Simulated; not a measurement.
# Bands by layer and vacuum level of monolayer H-MoS2, strain +1 %, part 2 of 2

Wanted: the bands by layer, the work function or ionisation potential, and valence spectra of monolayer H-MoS2, strain +1 %.

DFT, PBEsol, plane-wave PAW, scalar-relativistic; PAW set soft_1.

So far, gap on the k-mesh (eV): step 2 (the crystal that the slab is cut from) 0.842.

The database entry behind the starting cell differs from later determinations by our own check (about 0.3 % long), so it need not match the best structure at ambient conditions.

### 4. Layer-resolved bands, DOS and potential (continued)

A(k,E), total over k along the path and E. Zero: valence-band maximum.

Ten even steps from '_' (0.0 eV⁻¹) to '@' (6.4 eV⁻¹), each cell a mean:
```
____________..::..________________..--::..::--::----..______
======..________..::____....__::::____::::__________::==++==
____..----::..__..--%%@@@@@@%%==::::::______..::::::::______
______::==--==**##**--..__..::==++++==++==--::::::..________
__..::____::::..__________________________..________..::..__
..________________________________________________________..
____________________________________________________________
______________________..::::________________________________
::::..__________::--::........::::__________________..::::::
____..::::::::==::..______________::::____::::::::::..______
________::::::..__..::..__..::::::::--::==----::::__________
__..::..____________::++##++::______::==--::--::--==::::____
::..______::::::------::__..::::++--..______________..__::::
::..__..::____..::++==========++..::::::______________....::
__::====::::----::::::______::::::..__..::::::::::::::----__
------::----==--::______________::--==::..____________..::--
::..______::..______________________..==--::--::::::....::::
::..__..::________________________________::::::::..____..::
..::++==--::::::::::__________..::::::::..________..--++--..
..__________________::::--::::__________..--::::::--..____..
____________________________________________________________
____________________________________________________________
```
Columns: k along the path (Å⁻¹) from 0 to 3.10; rows upwards: E (eV) from -7.01 to 3.93.

A(k,E), top over k along the path and E. Zero: valence-band maximum.

Ten even steps from '_' (0.00 eV⁻¹) to '@' (1.78 eV⁻¹), each cell a mean:
```
______________::..________________..::..__..::..::::..______
::--::..________..::____....__::::____....__________..----::
______........__..--%%@@@@@@%%==::....______________________
______..::..::==**++::..____::--====----::..________________
__________......____________________________________________
____________________________________________________________
____________________________________________________________
______________________......________________________________
________________..::..______..::..__________________________
______......::----..______________....____..........________
________::----....::::..__..::::::----::--::----::__________
__..--::____________..--**==..______..====--------++::::____
::..______::::..::::::..__......--::______________..::__::::
--..__..::____..::--::::..::::--....::..____________..::..--
..--++++--::--::::....________..::..__....::......::::==--..
------::------::..______________..::==::..____________..::--
::..______::..______________________..====::::::::::....::::
--::__..::________________________________::------..____::--
..::==--::::........__________..::....::..________..--++--..
..__________________....::....__________..::::--::--..____..
____________________________________________________________
____________________________________________________________
```
Columns: k along the path (Å⁻¹) from 0 to 3.10; rows upwards: E (eV) from -7.01 to 3.93.

A(k,E), middle over k along the path and E. Zero: valence-band maximum.

Values in eV⁻¹, 12 rows by 16 columns, each cell a mean:
```
0.82 0.33 0.06 0.18 0.33 0.09 0.08 0.06 0.23 0.35 0.47 0.38 0.34 0.45 0.69 0.90
0.27 0.82 1.18 0.96 1.00 1.29 1.17 1.20 1.08 0.96 0.67 0.65 0.81 0.79 0.45 0.25
0.56 0.58 0.53 0.48 0.30 0.04 0.03 0.03 0.08 0.31 0.59 0.62 0.66 0.65 0.57 0.55
0.06 0.02 0.02 0.02 0.02 0.02 0.02 0.02 0.02 0.02 0.02 0.02 0.02 0.02 0.03 0.06
0.65 0.33 0.04 0.04 0.33 0.34 0.36 0.33 0.36 0.14 0.02 0.03 0.06 0.26 0.62 0.66
0.03 0.32 0.62 0.54 0.19 0.14 0.09 0.14 0.11 0.38 0.58 0.65 0.57 0.30 0.07 0.03
0.19 0.14 0.09 0.32 0.38 0.45 0.69 0.53 0.44 0.51 0.35 0.18 0.17 0.26 0.18 0.20
0.09 0.28 0.21 0.25 0.59 1.09 1.04 1.09 0.76 0.36 0.31 0.24 0.12 0.16 0.26 0.09
0.51 0.35 0.48 0.56 0.51 0.15 0.03 0.04 0.40 0.55 0.45 0.37 0.44 0.44 0.37 0.53
0.14 0.17 0.26 0.34 0.18 0.02 0.02 0.02 0.05 0.24 0.12 0.15 0.18 0.19 0.11 0.14
0.20 0.26 0.24 0.07 0.23 0.42 0.43 0.41 0.36 0.18 0.30 0.26 0.21 0.20 0.26 0.20
0.01 0.01 0.01 0.01 0.01 0.01 0.01 0.01 0.01 0.01 0.01 0.01 0.01 0.01 0.01 0.01
```
Columns: k along the path (Å⁻¹) from 0 to 3.10; rows upwards: E (eV) from -7.01 to 3.93.

Peaks of A(k,E) at the labelled points: for each region the eleven nearest the zero at most, each over 6 % of that point's highest, and the highest may be left out; weight and spread sum the levels within three half widths or 0.3 eV, so near peaks share levels. Peaks of the spectral function, the first 40 of 78 rows:

```
point  weight on  E (eV)  A (1/eV)  weight near the peak  rms spread of levels (eV)
    K      total   -5.59     6.262                     1                          0
    K      total   -4.73     6.478                     1                          0
    K      total   -4.25     6.304                     1                          0
    K      total   -3.71     6.477                     1                          0
    K      total   -2.97     6.441                     1                          0
    K      total   -2.17     6.412                     1                          0
    K      total   -0.19     6.347                     1                          0
    K      total    1.39     6.387                     1                          0
    K      total    3.03     6.465                     1                          0
    K      total    3.43     6.368                     1                          0
    K        top   -5.59     1.508                  0.24                          0
    K        top   -4.73      2.12                 0.328                          0
    K        top   -4.25     1.773                 0.281                          0
    K        top   -3.71     1.669                 0.257                          0
    K        top   -2.97     2.529                 0.394                          0
    K        top   -2.17     1.818                 0.283                          0
    K        top   -0.19     0.592                 0.093                          0
    K        top    1.39     0.296                 0.046                          0
    K        top    3.03     1.578                 0.247                          0
    K        top    3.43     0.694                 0.107                          0
    K     middle   -5.59     1.243                 0.199                          0
    K     middle   -4.73     0.502                 0.075                          0
    K     middle   -4.25     1.267                 0.201                          0
    K     middle   -3.71     2.268                 0.354                          0
    K     middle   -2.97     0.288                 0.042                          0
    K     middle   -2.17     1.352                 0.211                          0
    K     middle   -0.19     4.449                 0.702                          0
    K     middle    1.39     3.948                 0.619                          0
    K     middle    3.03     2.402                 0.367                          0
    K     middle    3.43     4.133                 0.654                          0
    Γ      total   -5.77     6.374                     1                          0
    Γ      total   -2.89     12.32                     2                          0
    Γ      total   -1.77     18.46                     3                      0.007
    Γ      total   -0.01     6.181                     1                          0
    Γ      total    2.59     12.63                     2                          0
    Γ      total    2.93     13.02                     2                          0
    Γ        top   -5.77     1.379                 0.216                          0
    Γ        top   -2.89     1.435                 0.232                          0
    Γ        top   -1.77     4.197                 0.678                      0.008
    Γ        top   -0.01     1.239                   0.2                          0
```

The DOS has structure finer than the step of the table below, so its rows give means over 1 eV, whole bins alone (the curve runs from -16.0 to 6.32 eV). Peaks (eV: height): total -4.0: 5.72, -3.4: 5.51, 2.0: 5.86, 2.4: 5.70; S 3p -5.2: 2.34, -4.0: 3.42, -3.4: 3.48, -1.8: 3.03; Mo 4d -3.4: 1.81, -0.9: 2.03, 2.0: 3.92, 2.4: 3.37; S 3s -12.2: 3.84, -4.0: 0.479; Mo 5s -13.9: 0.260, -13.6: 0.261, -13.2: 0.223, -4.0: 0.255.

* holds the states left over by the projection beside any projected weight of its own. Table of DOS by E, zero at the valence-band maximum; means over each step; values in states/eV/cell:

| E (eV) | total | S 3p | Mo 4d | S 3s | Mo 5s | Mo 5p* |
| --- | --- | --- | --- | --- | --- | --- |
| -15 | 5.0e-5 | 0 | 0 | 2.6e-5 | 2.3e-5 | 0 |
| -14 | 0.407 | 0.0119 | 0.00449 | 0.233 | 0.156 | 0.00231 |
| -13 | 1.39 | 0.0487 | 0.0875 | 1.08 | 0.155 | 0.0175 |
| -12 | 2.20 | 0.0411 | 0.350 | 1.76 | 0.0245 | 0.0166 |
| -11 | 0 | 0 | 0 | 0 | 0 | 0 |
| -10 | 0 | 0 | 0 | 0 | 0 | 0 |
| -9 | 0 | 0 | 0 | 0 | 0 | 0 |
| -8 | 0 | 0 | 0 | 0 | 0 | 0 |
| -7 | 0 | 0 | 0 | 0 | 0 | 0 |
| -6 | 0.762 | 0.468 | 0.209 | 0.0247 | 0.0470 | 0.0131 |
| -5 | 2.30 | 1.41 | 0.751 | 0.0491 | 0.0546 | 0.0394 |
| -4 | 2.49 | 1.49 | 0.689 | 0.179 | 0.0829 | 0.0495 |
| -3 | 2.77 | 1.67 | 1.00 | 0.0394 | 0.00858 | 0.0481 |
| -2 | 2.63 | 1.82 | 0.683 | 0.0643 | 0.00801 | 0.0537 |
| -1 | 2.53 | 1.34 | 1.08 | 0.0383 | 0.0175 | 0.0574 |
| 0 | 0.503 | 0.141 | 0.343 | 0.00765 | 0.00189 | 0.0100 |
| 1 | 0.0328 | 0.00423 | 0.0262 | 0 | 0.00178 | 5.7e-4 |
| 2 | 3.29 | 1.03 | 2.07 | 0.0449 | 0.0378 | 0.101 |
| 3 | 2.64 | 0.991 | 1.41 | 0.0913 | 0.0174 | 0.138 |
| 4 | 1.82 | 0.824 | 0.826 | 0.0842 | 1.1e-6 | 0.0889 |
| 5 | 0.251 | 0.0774 | 0.108 | 0.0258 | 0.00506 | 0.0348 |

This run's widths, added to any smearing of the DOS itself: Gaussian 0.3 eV, Lorentzian 0.1 eV. Intensity against binding energy, zero at the valence-band maximum; values in % of the maximum within 13 eV:

```
binding energy (eV)  21.2 eV  60 eV  250 eV  1486.7 eV  5950 eV
                 -1    0.821  0.712   0.737      0.404    0.147
                  0     17.2   12.3    13.2       7.92     2.66
                  1     89.3   75.7    78.5       42.5     14.5
                  2     61.9   68.1    67.8       32.3     11.9
                  3     65.4   61.7    62.7       31.7     10.6
                  4     81.1   92.0    91.9       48.2     23.1
                  5     55.1   55.8    56.3       28.0     10.4
                  6     11.4   12.9    12.9       6.36     2.84
                  7    0.714  0.785   0.790      0.425    0.201
                  8    0.333  0.417   0.419      0.252    0.148
                  9    0.202  0.336   0.337      0.237    0.175
                 10    0.138  0.405   0.406      0.339    0.299
                 11    0.102  0.949   0.950      0.902    0.874
                 12        -   56.5    56.8       56.2     54.8
                 13        -   25.2    24.8       25.8     28.1
                 14        -   8.13    8.05       8.85     10.8
                 15        -  0.378   0.376      0.370    0.392
```

Maxima picked by a test of local sharpness, so broad peaks and shoulders can be missing; peaks within 0.45 eV of a curve's cut are left out. Valence peaks, by row:

```
photon energy (eV)  binding energy (eV)  height (% of the maximum within 13 eV)  main shell  its share (%)
              21.2                5.259                                   84.17       Mo 4d          73.01
              21.2                4.009                                   82.52       Mo 4d          66.97
              21.2                3.309                                   98.92       Mo 4d          71.23
              21.2                2.359                                   60.58       Mo 4d          74.07
              21.2                1.859                                   65.19       Mo 4d          58.04
              21.2               0.8594                                     100       Mo 4d          86.88
                60                12.31                                     100        S 3s          81.02
                60                5.259                                   81.41        S 3p          56.93
                60                4.009                                   93.62        S 3p          59.36
                60                3.309                                   98.31        S 3p          59.14
                60                2.359                                   56.99        S 3p          56.25
                60                1.809                                   79.99        S 3p          72.47
                60               0.9594                                   76.96       Mo 4d          55.14
               250                12.26                                     100        S 3s          78.06
               250                5.259                                    82.6        S 3p          51.86
               250                4.009                                    93.5        S 3p          54.92
               250                3.309                                   99.23        S 3p          54.15
               250                2.359                                   57.97        S 3p           51.1
               250                1.809                                   78.27        S 3p          68.44
               250               0.9094                                   80.66       Mo 4d          64.17
              1487                12.31                                     100        S 3s          85.77
              1487                5.259                                   42.11       Mo 4d          62.26
              1487                4.009                                   49.04       Mo 4d          48.07
              1487                3.309                                   49.42       Mo 4d          60.81
              1487                2.359                                   29.35       Mo 4d          65.22
              1487                1.859                                   35.35        S 3p           46.2
              1487               0.8594                                   46.31       Mo 4d          80.03
              5950                12.31                                     100        S 3s          94.85
              5950                5.309                                   15.67       Mo 4d          51.14
              5950                4.009                                   23.54        S 3s          38.46
              5950                3.309                                   17.36       Mo 4d          53.07
              5950                1.809                                   13.39        S 3p          40.16
              5950               0.8594                                   15.62       Mo 4d          72.72
```

From the valence-band maximum. Planar mean, electrostatic potential against z:

| z (Å) | planar mean, electrostatic potential (eV) |
| --- | --- |
| 0.0 | 5.88 |
| 0.5 | 5.88 |
| 1.0 | 5.88 |
| 1.5 | 5.88 |
| 2.0 | 5.88 |
| 2.5 | 5.88 |
| 3.0 | 5.88 |
| 3.5 | 5.88 |
| 4.0 | 5.88 |
| 4.5 | 5.88 |
| 5.0 | 5.86 |
| 5.5 | 5.80 |
| 6.0 | 5.47 |
| 6.5 | 3.88 |
| 7.0 | -3.10 |
| 7.5 | -8.20 |
| 8.0 | -7.33 |
| 8.5 | -10.2 |
| 9.0 | -17.5 |
| 9.5 | -12.7 |
| 10.0 | -6.66 |
| 10.5 | -8.41 |
| 11.0 | -5.33 |
| 11.5 | 2.82 |
| 12.0 | 5.26 |
| 12.5 | 5.75 |
| 13.0 | 5.85 |
| 13.5 | 5.87 |
| 14.0 | 5.88 |
| 14.5 | 5.88 |
| 15.0 | 5.88 |
| 15.5 | 5.88 |
| 16.0 | 5.88 |
| 16.5 | 5.88 |
| 17.0 | 5.88 |
| 17.5 | 5.88 |

The intensity has structure finer than the step of the table below, so its rows give means over 1 eV, whole bins alone (the curve runs from -16.0 to 1.42 eV). Peaks (eV: height): S K-beta -3.5: 99.0, -1.7: 99.9; S K-beta, E along x -3.3: 105; S K-beta, E along y -3.3: 105; S K-beta, E along z -3.9: 110, -1.5: 141; S L2,3 -12.4: 99.9.

Shapes are the site's partial DOS without matrix elements, which overweights lines from ligand s bands. Intensity against emission energy less the core level's binding energy, zero at the valence-band maximum; means over each step; values in % of the unpolarised maximum:

| emission energy less the core level's binding energy (eV) | S K-beta | S K-beta, E along x | S K-beta, E along y | S K-beta, E along z | S L2,3 | Mo L-beta2 |
| --- | --- | --- | --- | --- | --- | --- |
| -15 | 0.565 | 0.509 | 0.509 | 0.676 | 0.835 | 4.04 |
| -14 | 1.34 | 1.12 | 1.12 | 1.77 | 10.5 | 7.82 |
| -13 | 2.98 | 2.62 | 2.62 | 3.69 | 52.2 | 16.7 |
| -12 | 2.66 | 2.37 | 2.37 | 3.25 | 64.7 | 20.5 |
| -11 | 1.24 | 1.20 | 1.20 | 1.33 | 2.78 | 12.0 |
| -10 | 1.34 | 1.35 | 1.35 | 1.32 | 0.219 | 7.99 |
| -9 | 1.89 | 1.94 | 1.94 | 1.78 | 0.105 | 8.38 |
| -8 | 3.16 | 3.33 | 3.33 | 2.84 | 0.0683 | 11.8 |
| -7 | 7.87 | 8.65 | 8.65 | 6.32 | 0.0815 | 21.7 |
| -6 | 38.2 | 43.1 | 43.1 | 28.6 | 1.13 | 47.0 |
| -5 | 73.6 | 80.1 | 80.1 | 60.5 | 2.57 | 74.2 |
| -4 | 90.4 | 85.4 | 85.4 | 100 | 6.64 | 90.9 |
| -3 | 91.6 | 99.9 | 99.9 | 74.8 | 2.23 | 99.0 |
| -2 | 94.5 | 85.0 | 85.0 | 113 | 2.41 | 93.2 |
| -1 | 72.4 | 53.8 | 53.8 | 110 | 1.79 | 89.3 |
| 0 | 22.1 | 16.3 | 16.3 | 33.6 | 0.453 | 60.5 |

Window up to 6.3 eV. Shell moments, by row:

| element | shell | occupied states an atom | centre of occupied part (eV) | rms width of occupied part (eV) | centre up to the window's top (eV) | rms width up to the window's top (eV) |
| --- | --- | --- | --- | --- | --- | --- |
| S | 3s | 1.74 | -11.51 | 2.986 | -10.39 | 4.903 |
| S | 3p | 4.225 | -3.238 | 1.846 | -1.608 | 3.211 |
| Mo | 5s | 0.5554 | -9.762 | 4.564 | -6.012 | 7.581 |
| Mo | 5p* | 0.3076 | -4.057 | 3.495 | 3.051 | 4.345 |
| Mo | 4d | 5.199 | -3.609 | 3.117 | -0.6518 | 3.969 |

Recipe: projected DOS times atomic cross section and asymmetry factor (unpolarised light, 54.7° from the beam), occupied states only, Fermi edge at 300 K, a Lorentzian width of 0.1 eV growing by 0 eV per eV of binding energy, and a resolution of 0.3 eV. Each atom is damped by exp[−depth/(λ cos θ)], θ = 0° from the normal, λ from the universal curve. Curves are cut 10 eV under the photon energy, above any shell that the free atom's threshold puts out of reach, or at the lower edge of the window: 11.2 eV at 21.2 eV, 16 eV at 60 eV, 16 eV at 250 eV, 16 eV at 1486.7 eV and 16 eV at 5950 eV. A star in tables and legends marks shells that hold the states left over by the projection (1.1 % of the filled ones), a stand-in for orbitals that the files don't project on. Matrix elements of the solid and inelastic losses aren't modelled, nor non-dipole terms, which matter above 3 keV.

Share of each shell in the spectrum's area (%), by photon energy:

```csv
shell,21.2 eV,60 eV,250 eV,1486.7 eV,5950 eV
S 3s,0.0,20.0,19.3,34.0,62.1
S 3p,27.6,45.6,41.7,21.4,11.2
Mo 5s,0.0,0.4,0.4,1.2,4.3
Mo 4d,72.3,34.0,38.5,43.2,21.9
```

Regions along c: top from 10.2 to 14.6 Å, middle from 8.5 to 9.7 Å.

States with weight above 0.08 nearest the zero at K of the zone, within the window kept, -5.9 to 3.9 eV (levels that the program groups as degenerate share a row):

| E (eV) | weight, total | weight, top | weight, middle |
| --- | --- | --- | --- |
| -5.58 | 1.00 | 0.24 | 0.20 |
| -4.73 | 1.00 | 0.33 | 0.07 |
| -4.24 | 1.00 | 0.28 | 0.20 |
| -3.71 | 1.00 | 0.26 | 0.35 |
| -2.97 | 1.00 | 0.39 | 0.04 |
| -2.17 | 1.00 | 0.28 | 0.21 |
| -0.19 | 1.00 | 0.09 | 0.70 |
| 1.39 | 1.00 | 0.05 | 0.62 |
| 3.03 | 1.00 | 0.25 | 0.37 |
| 3.44 | 1.00 | 0.11 | 0.65 |

States with weight above 0.08 nearest the zero at Γ of the zone, within the window kept, -5.9 to 3.9 eV (levels that the program groups as degenerate share a row):

| E (eV) | weight, total | weight, top | weight, middle |
| --- | --- | --- | --- |
| -5.77 | 1.00 | 0.22 | 0.41 |
| -2.90 | 2.00 | 0.23 | 1.11 |
| -1.77 | 1.00 | 0.32 | 0.09 |
| -1.76 | 2.00 | 0.36 | 0.63 |
| 0.00 | 1.00 | 0.20 | 0.31 |
| 2.60 | 2.00 | 0.51 | 0.53 |
| 2.93 | 2.00 | 0.60 | 0.64 |

States with weight above 0.08 nearest the zero at M of the zone, within the window kept, -5.9 to 3.9 eV (levels that the program groups as degenerate share a row):

```
E (eV)  weight, total  weight, top  weight, middle
 -5.93           1.00         0.29            0.18
 -4.88           1.00         0.34            0.10
 -4.22           1.00         0.23            0.37
 -3.39           1.00         0.20            0.26
 -1.88           1.00         0.32            0.15
 -1.20           1.00         0.32            0.14
 -0.76           1.00         0.16            0.43
  2.03           1.00         0.04            0.82
  2.57           1.00         0.07            0.66
  3.74           1.00         0.19            0.33
```

The largest force component on a free atom is 0.047 eV/Å, a little over the usual target of 0.03 eV/Å.

### 5. Summary of results

```json
{
 "ionisation potential": "5.88 eV",
 "electron affinity (Kohn–Sham)": "4.49 eV"
}
```

What this shows: The valence top of monolayer H-MoS2, strain +1 % lies 5.88 eV below the vacuum and the lowest empty level 4.49 eV. The gap on the path is indirect, from Γ to K. The scalar-relativistic gap is 0.55 eV wider than in the crystal as given, the usual direction, since the bands that disperse along the stacking narrow in few sheets; relaxation of the sheet may add to it. At 21.2 eV the valence spectrum has its highest listed peaks within 10.8 eV at 0.9 eV (Mo 4d), 1.9 eV (Mo 4d), 3.3 eV (Mo 4d), 4.0 eV (Mo 4d) and 5.3 eV (Mo 4d). At 1486.7 eV the valence spectrum has its highest listed peaks within 13 eV at 0.9 eV (Mo 4d), 3.3 eV (Mo 4d), 4.0 eV (mixed, Mo 4d leading), 5.3 eV (Mo 4d) and 12.3 eV (S 3s). The shell named is the one with most of the intensity, cross sections included, not always the one with most states there. In the main run, from 1486.7 eV towards hard X-rays the S 3s share grows by 28 points, as its cross section falls more slowly with photon energy than those of the shells it gains on. The strain counts from the parent's lattice, not from this functional's own. The affinity uses the Kohn–Sham gap, which is too small, so the true affinity is lower and the true ionisation potential usually higher.

Wall times of the underlying runs (MoS2, cutoff 420 eV), all on 4 threads of Intel Xeon at 2.50GHz (Skylake/Cascade Lake), shared host:

| run | level | atoms | k-mesh | dense mesh | wall time |
| --- | --- | --- | --- | --- | --- |
| SCF and DOS | PBEsol | 6 | 12×12×4 | 18×18×4 | 21 s |
| relaxation of atoms | PBEsol+D3(BJ) | 3 | 6×6×1 | – | 11 s |
| SCF, states at listed k-points and DOS | PBEsol | 3 | 12×12×1 | – | 18 s |

[Logs are printed without paths, hosts, clocks, repeated set-up lines and the standing remarks that a program may print on its own settings, such as how far it seeks lower states.]

[Hosts, paths, dates, database ids (printed as entryN), source tags and the programs' standing remarks are cut or masked in the printed files.]

[Maps of the electrostatic potential energy from the program leave out the sawtooth potential of an applied field or a dipole correction, so their vacuum need not be flat; work functions include it.]
